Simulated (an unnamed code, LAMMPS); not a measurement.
## Neighbourhoods of single atoms in liquid Mg44Si45Fe11 (at. %) at 1400 K (62 atoms)

Density of this cell: 1.89 g/cm³. The cell holds 62 atoms: 27 Mg, 28 Si and 7 Fe. Its edges and angles: a = 11.719 Å, b = 11.719 Å, c = 11.719 Å, α = 90.0°, β = 90.0°, γ = 90.0°. 62 atoms (27 Mg, 28 Si, 7 Fe) placed at random at 2.32 g/cm³, melted at 2000 K for 10 ps at fixed volume with the MEAM Al-Si-Mg-Cu-Fe potential (Jelinek et al., Phys. Rev. B 85, 245102 (2012)). Snapshot at the end of a hold of 10 ps at 1400 K and zero pressure.

Computed with the unnamed code: Kohn-Sham DFT, PBEsol, PAW (set soft_2), plane waves; cutoff 420 eV, Γ point, gaussian smearing of 0.05 eV, spin polarised, started with 7 parallel moments, ending at 11.6 μB in the cell. Geometry: the geometry as built.

The whole cell was solved; only parts of it are printed.

Local excerpt of 22 atoms (numbers count through the whole input) about Mg23, which has 4 bonded neighbours where the commonest count for Mg is 3; x, y, z are measured from there.

```
atom      x      y      z  distance (Å)  bonds  moment (μB)     Fx     Fy  Fz (eV/Å)
Mg23   0.00   0.00   0.00          0.00      4        -0.01  -0.16   0.21       0.48
Mg11   1.93  -1.06  -2.05          3.00      3         0.00  -0.61   0.93       0.01
Si34  -0.81   2.92   0.18          3.04      6        -0.03  -0.92  -0.98       0.90
Si41  -0.66   1.51  -2.60          3.08      7         0.00   0.72   0.07      -0.62
Si30  -1.00  -3.09   0.19          3.26      5        -0.02   0.36   0.02      -0.05
Si51   2.01   1.81  -1.96          3.34      6        -0.02  -0.30  -0.06      -0.28
 Mg2  -3.04   1.29   0.86          3.41      6         0.00   0.30   0.11       0.00
Si31   2.51   0.14   2.33          3.42      5         0.01  -0.77  -1.80       1.36
Mg25  -0.90  -1.37   3.30          3.69      1         0.02   0.39   0.24      -0.05
Mg14   0.96   2.09   2.91          3.71      3         0.00  -0.38   0.45      -0.33
Mg17   2.26  -2.50   1.59          3.72      3         0.01  -0.40  -0.41      -0.31
Si37  -1.77  -2.32  -2.57          3.89      4        -0.06  -0.30  -0.95       0.33
Mg13   3.57   1.45   0.68          3.91      4         0.00   0.99   0.97      -1.45
Si33   0.70   0.15  -4.27          4.33      5        -0.02  -0.28   0.77       0.04
Si52  -3.25   2.22  -1.90          4.37      7        -0.02  -0.21   0.24       0.48
Si38  -1.89   2.88   2.88          4.49      6        -0.03   0.51   0.60       0.06
 Mg9   0.27   4.14  -1.74          4.50      6        -0.01   1.47  -0.26      -0.80
Si48  -0.68  -4.05   2.49          4.80      4        -0.03  -0.13   0.32       0.06
 Mg1   1.45  -4.60  -0.99          4.92      4        -0.01  -0.32   0.55       0.09
Si36   4.87  -1.16   0.19          5.01      6         0.01   0.03   1.22       1.47
Fe60  -2.39   4.30  -1.02          5.02      5         1.24  -1.10  -0.85       0.06
Si49   3.21  -3.06  -2.48          5.08      5         0.01   0.71  -1.50      -0.69
```

The column of bonds counts only the pairs Si-Si within 2.98 Å, Si-Mg within 3.35 Å, Si-Fe within 2.88 Å, Fe-Fe within 2.58 Å; other neighbours, such as metal atoms beside each other in a compound, aren't counted, and periodic images can show an atom twice.

The surroundings of Si31, which bears the longest force, nearest first, numbered as they follow in the input and with coordinates relative to it.

```
atom      x      y      z  distance (Å)  bonds  moment (μB)     Fx     Fy  Fz (eV/Å)
Si31   0.00   0.00   0.00          0.00      5         0.01  -0.77  -1.80       1.36
Mg13   1.06   1.32  -1.65          2.36      4         0.00   0.99   0.97      -1.45
Mg14  -1.55   1.95   0.58          2.56      3         0.00  -0.38   0.45      -0.33
Mg17  -0.25  -2.63  -0.74          2.75      3         0.01  -0.40  -0.41      -0.31
 Mg8  -0.22  -0.40   2.72          2.76      3         0.01  -0.41  -0.27       0.16
 Mg4   2.23  -1.59   0.91          2.88      3         0.00   0.24   0.29      -0.17
Mg23  -2.51  -0.14  -2.33          3.42      4        -0.01  -0.16   0.21       0.48
Si36   2.36  -1.29  -2.14          3.44      6         0.01   0.03   1.22       1.47
Mg25  -3.40  -1.50   0.98          3.85      1         0.02   0.39   0.24      -0.05
Si55   3.76   0.57  -0.65          3.86      6        -0.01  -0.66  -0.62      -0.58
Mg11  -0.58  -1.20  -4.37          4.57      3         0.00  -0.61   0.93       0.01
Si51  -0.50   1.67  -4.28          4.62      6        -0.02  -0.30  -0.06      -0.28
Si34  -3.32   2.79  -2.15          4.84      6        -0.03  -0.92  -0.98       0.90
Mg15  -2.91   2.22   3.29          4.92      4        -0.01   0.42  -1.08      -1.29
Mg10   0.46   4.66  -1.62          4.96      2         0.00  -0.11  -0.07       1.61
Si46  -1.43   4.38   2.09          5.07      4        -0.07  -0.21   0.59       0.02
Si47   2.25  -4.31  -1.86          5.21      5         0.01  -0.59   0.68       0.48
Si38  -4.40   2.74   0.55          5.21      6        -0.03   0.51   0.60       0.06
Si30  -3.51  -3.23  -2.14          5.22      5        -0.02   0.36   0.02      -0.05
Si28  -1.15  -3.27   3.94          5.25      6        -0.05  -0.24  -0.47      -0.92
Si48  -3.19  -4.18   0.16          5.26      4        -0.03  -0.13   0.32       0.06
Si50   4.14   0.39  -3.30          5.31      6        -0.01   0.55  -0.54       1.35
Mg19   2.08  -2.93   3.93          5.33      3         0.01  -0.01  -0.05       0.17
Si33  -1.80   0.02   5.12          5.43      5        -0.02  -0.28   0.77       0.04
Mg16   2.28   1.04  -4.92          5.53      3         0.00  -0.96  -1.14       0.01
Fe58  -1.78  -4.92   1.85          5.55      4         2.20  -0.62  -0.46       0.57
Fe57   3.77   2.66  -3.18          5.60      4         1.75   0.33   0.01      -0.54
Mg24   5.17   1.63   1.82          5.72      3         0.02  -0.02   0.19      -0.19
Mg12   3.10  -2.79  -3.92          5.72      3         0.00   0.48  -0.37      -1.23
Si49   0.70  -3.19  -4.80          5.81      5         0.01   0.71  -1.50      -0.69
 Mg2  -5.55   1.15  -1.47          5.85      6         0.00   0.30   0.11       0.00
 Mg1  -1.06  -4.73  -3.32          5.87      4        -0.01  -0.32   0.55       0.09
Mg27   3.62  -4.62   0.55          5.89      2         0.00  -0.17  -0.46      -0.05
Mg18   5.43  -2.47   0.54          5.99      1         0.01   0.34   0.67      -0.55
 Mg6  -3.00   5.09  -0.99          5.99      3         0.00  -0.26   0.29       0.38
Si41  -3.17   1.38  -4.93          6.02      7         0.00   0.72   0.07      -0.62
Mg21  -3.72  -1.88   4.39          6.05      5         0.00   0.69  -1.14      -0.92
 Mg9  -2.23   4.01  -4.06          6.13      6        -0.01   1.47  -0.26      -0.80
 Mg3   0.68   3.70   4.91          6.19      2         0.02  -0.72  -1.29      -0.54
Si54   0.63   4.84  -4.00          6.31      7         0.03  -0.16  -0.73      -1.67
Si39   4.25   4.58   1.23          6.37      3         0.03   0.99  -0.45      -0.22
 Mg2   6.17   1.15  -1.47          6.45      6         0.00   0.30   0.11       0.00
```

The column of bonds counts only the pairs Si-Si within 2.98 Å, Si-Mg within 3.35 Å, Si-Fe within 2.88 Å, Fe-Fe within 2.58 Å; other neighbours, such as metal atoms beside each other in a compound, aren't counted, and periodic images can show an atom twice.

Local excerpt of 34 atoms (numbers count through the whole input) about Fe62, one of the 7 Fe atoms; x, y, z are measured from there.

```
atom      x      y      z  distance (Å)  bonds  moment (μB)     Fx     Fy  Fz (eV/Å)
Fe62   0.00   0.00   0.00          0.00      4         1.94   0.73  -0.27       0.34
Si53  -1.11  -0.40   2.06          2.38      5        -0.02  -0.39   0.14       0.22
Si42   1.98  -0.32   1.29          2.39      7        -0.06   0.04   1.20       0.84
Si35  -1.21   1.80   1.10          2.43      5        -0.02  -0.01  -0.30       0.04
Si44  -0.45  -2.30   0.77          2.46      5        -0.02  -0.60  -0.03      -1.00
Mg18  -0.89   1.86  -1.68          2.66      1         0.01   0.34   0.67      -0.55
Si48   2.22   0.14  -2.06          3.03      4        -0.03  -0.13   0.32       0.06
Fe59   1.84  -2.40   0.72          3.11      5         1.64   0.53  -1.22       0.24
Mg27  -2.70  -0.29  -1.67          3.19      2         0.00  -0.17  -0.46      -0.05
Fe56   0.71  -0.22   3.44          3.52      6         1.07   0.82   0.48       0.50
Si39  -2.07  -2.81  -0.99          3.62      3         0.03   0.99  -0.45      -0.22
Mg21   1.68   2.45   2.17          3.68      5         0.00   0.69  -1.14      -0.92
Mg25   2.00   2.83  -1.25          3.68      1         0.02   0.39   0.24      -0.05
Fe58   3.62  -0.60  -0.37          3.69      4         2.20  -0.62  -0.46       0.57
Fe61   2.53  -1.83   3.10          4.40      5         1.77  -0.05   1.40      -0.15
 Mg6   2.40  -2.30  -3.22          4.62      3         0.00  -0.26   0.29       0.38
Si28   4.25   1.06   1.72          4.70      6        -0.05  -0.24  -0.47      -0.92
Mg19  -4.23   1.40   1.71          4.77      3         0.01  -0.01  -0.05       0.17
Si30   1.89   1.10  -4.36          4.88      5        -0.02   0.36   0.02      -0.05
Si40  -1.00  -1.80   4.44          4.89      7        -0.03   1.43   0.13      -0.45
Si46   3.97  -3.01  -0.13          4.98      4        -0.07  -0.21   0.59       0.02
Si38   1.00  -4.65  -1.67          5.04      6        -0.03   0.51   0.60       0.06
Si37   1.12   1.87   4.60          5.09      4        -0.06  -0.30  -0.95       0.33
 Mg4  -4.09   2.74  -1.31          5.09      3         0.00   0.24   0.29      -0.17
 Mg5  -0.53  -4.24   2.85          5.14      4         0.01  -2.00   0.50      -0.42
Si45   1.83  -3.86   2.97          5.21      6        -0.03   1.02   0.68       1.14
Mg22   0.17   4.64   2.56          5.30      2         0.00  -0.43   0.30       0.26
Si43  -1.30  -3.26  -4.06          5.37      4        -0.06   0.60  -0.39       0.43
Si29   1.65  -1.41   5.27          5.70      7        -0.06  -1.04   0.87      -0.59
Si47  -4.07   0.02  -4.08          5.77      5         0.01  -0.59   0.68       0.48
Mg26  -0.61   0.41  -5.75          5.79      4         0.00   0.40  -0.30       0.67
Mg15   2.49  -5.17   1.07          5.83      4        -0.01   0.42  -1.08      -1.29
Mg24  -1.15  -5.76  -0.40          5.88      3         0.02  -0.02   0.19      -0.19
Mg26  -0.61   0.41   5.97          6.02      4         0.00   0.40  -0.30       0.67
```

The column of bonds counts only the pairs Si-Si within 2.98 Å, Si-Mg within 3.35 Å, Si-Fe within 2.88 Å, Fe-Fe within 2.58 Å; other neighbours, such as metal atoms beside each other in a compound, aren't counted, and periodic images can show an atom twice.

A closer look about Mg15, picked at random: 22 atoms, nearest first, numbered in the order of the input, with positions taken from that point.

```
atom      x      y      z  distance (Å)  bonds  moment (μB)     Fx     Fy  Fz (eV/Å)
Mg15   0.00   0.00   0.00          0.00      4        -0.01   0.42  -1.08      -1.29
Si45  -0.66   1.30   1.90          2.40      6        -0.03   1.02   0.68       1.14
Fe59  -0.65   2.77  -0.35          2.87      5         1.64   0.53  -1.22       0.24
Si46   1.47   2.16  -1.20          2.88      4        -0.07  -0.21   0.59       0.02
Mg14   1.36  -0.27  -2.71          3.04      3         0.00  -0.38   0.45      -0.33
Si33   1.10  -2.21   1.83          3.07      5        -0.02  -0.28   0.77       0.04
Si38  -1.49   0.52  -2.74          3.16      6        -0.03   0.51   0.60       0.06
Mg22  -2.32  -1.92   1.49          3.36      2         0.00  -0.43   0.30       0.26
Si41  -0.26  -0.85   3.50          3.61      7         0.00   0.72   0.07      -0.62
 Mg5  -3.02   0.92   1.78          3.63      4         0.01  -2.00   0.50      -0.42
 Mg8   2.69  -2.62  -0.57          3.80      3         0.01  -0.41  -0.27       0.16
Fe61   0.04   3.33   2.03          3.90      5         1.77  -0.05   1.40      -0.15
Mg24  -3.64  -0.59  -1.47          3.97      3         0.02  -0.02   0.19      -0.19
Si44  -2.95   2.87  -0.30          4.12      5        -0.02  -0.60  -0.03      -1.00
 Mg3   3.59   1.48   1.62          4.21      2         0.02  -0.72  -1.29      -0.54
Mg21  -0.81  -4.10   1.10          4.32      5         0.00   0.69  -1.14      -0.92
Mg25  -0.50  -3.73  -2.31          4.41      1         0.02   0.39   0.24      -0.05
 Mg9   0.67   1.78   4.36          4.76      6        -0.01   1.47  -0.26      -0.80
Si51   2.41  -0.55   4.15          4.83      6        -0.02  -0.30  -0.06      -0.28
Si42  -0.51   4.85   0.22          4.88      7        -0.06   0.04   1.20       0.84
Fe58   1.13   4.57  -1.44          4.92      4         2.20  -0.62  -0.46       0.57
Si31   2.91  -2.22  -3.29          4.92      5         0.01  -0.77  -1.80       1.36
```

The column of bonds counts only the pairs Si-Si within 2.98 Å, Si-Mg within 3.35 Å, Si-Fe within 2.88 Å, Fe-Fe within 2.58 Å; other neighbours, such as metal atoms beside each other in a compound, aren't counted, and periodic images can show an atom twice.

Neighbours are counted within 2.98 Å (Si-Si), 3.35 Å (Si-Mg), 2.88 Å (Si-Fe), 2.58 Å (Fe-Fe), cutoffs set anew for this text.

Length of the force by element and coordination:

```
element  coordination  atoms  mean length of the force (eV/Å)  spread  least   most
     Fe           all      7                             1.10   0.280  0.633   1.41
     Fe             4      3                            0.813   0.134  0.633  0.954
     Fe             5      3                             1.39  0.0235   1.36   1.41
     Fe             6      1                             1.07       0   1.07   1.07
     Mg           all     27                            0.981   0.583  0.179   2.10
     Mg             1      2                            0.699   0.235  0.464  0.934
     Mg             2      4                             1.06   0.530  0.488   1.61
     Mg             3     11                            0.806   0.489  0.179   1.65
     Mg             4      6                             1.31   0.650  0.551   2.10
     Mg             5      2                             1.04   0.570  0.474   1.61
     Mg             6      2                             1.00   0.687  0.317   1.69
     Si           all     28                             1.15   0.558  0.302   2.39
     Si             3      1                             1.11       0   1.11   1.11
     Si             4      4                            0.716   0.257  0.355   1.05
     Si             5      9                             1.15   0.718  0.302   2.39
     Si             6      8                             1.26   0.475  0.416   1.91
     Si             7      6                             1.30   0.415  0.575   1.83
```

In the spin-polarised runs the search for a state of lower energy was switched off. The force components of 0.70 eV/Å r.m.s. hold both thermal displacement and the mismatch between the potential that made the cell and DFT. The network of bonds at the start is that of the classical potential that made the cell, and needn't be the one that DFT or experiment would give. The run was spin polarised, started with 7 parallel moments, ending at 11.6 μB in the cell; that starting order needn't be the real material's, and it bears on forces, charges and levels. The moments were started parallel, whereas the real liquid is a paramagnet at this temperature. Only the Γ point is sampled, in a cell whose shortest periodic width is 12 Å, which is coarse for a cell with partly filled levels.

The run (unnamed code, SCF and DOS, PBEsol, spin-polarised, Mg27Fe7Si28, 62 atoms, k-mesh 1×1×1, cutoff 420 eV) took 66 s on 8 threads of Arm Neoverse V1, shared host.

[Logs are printed without paths, hosts, clocks, repeated set-up lines and the standing remarks that a program may print on its own settings, such as how far it seeks lower states.]

[Hosts, paths, dates, database ids (printed as entryN), source tags and the programs' standing remarks are cut or masked in the printed files.]
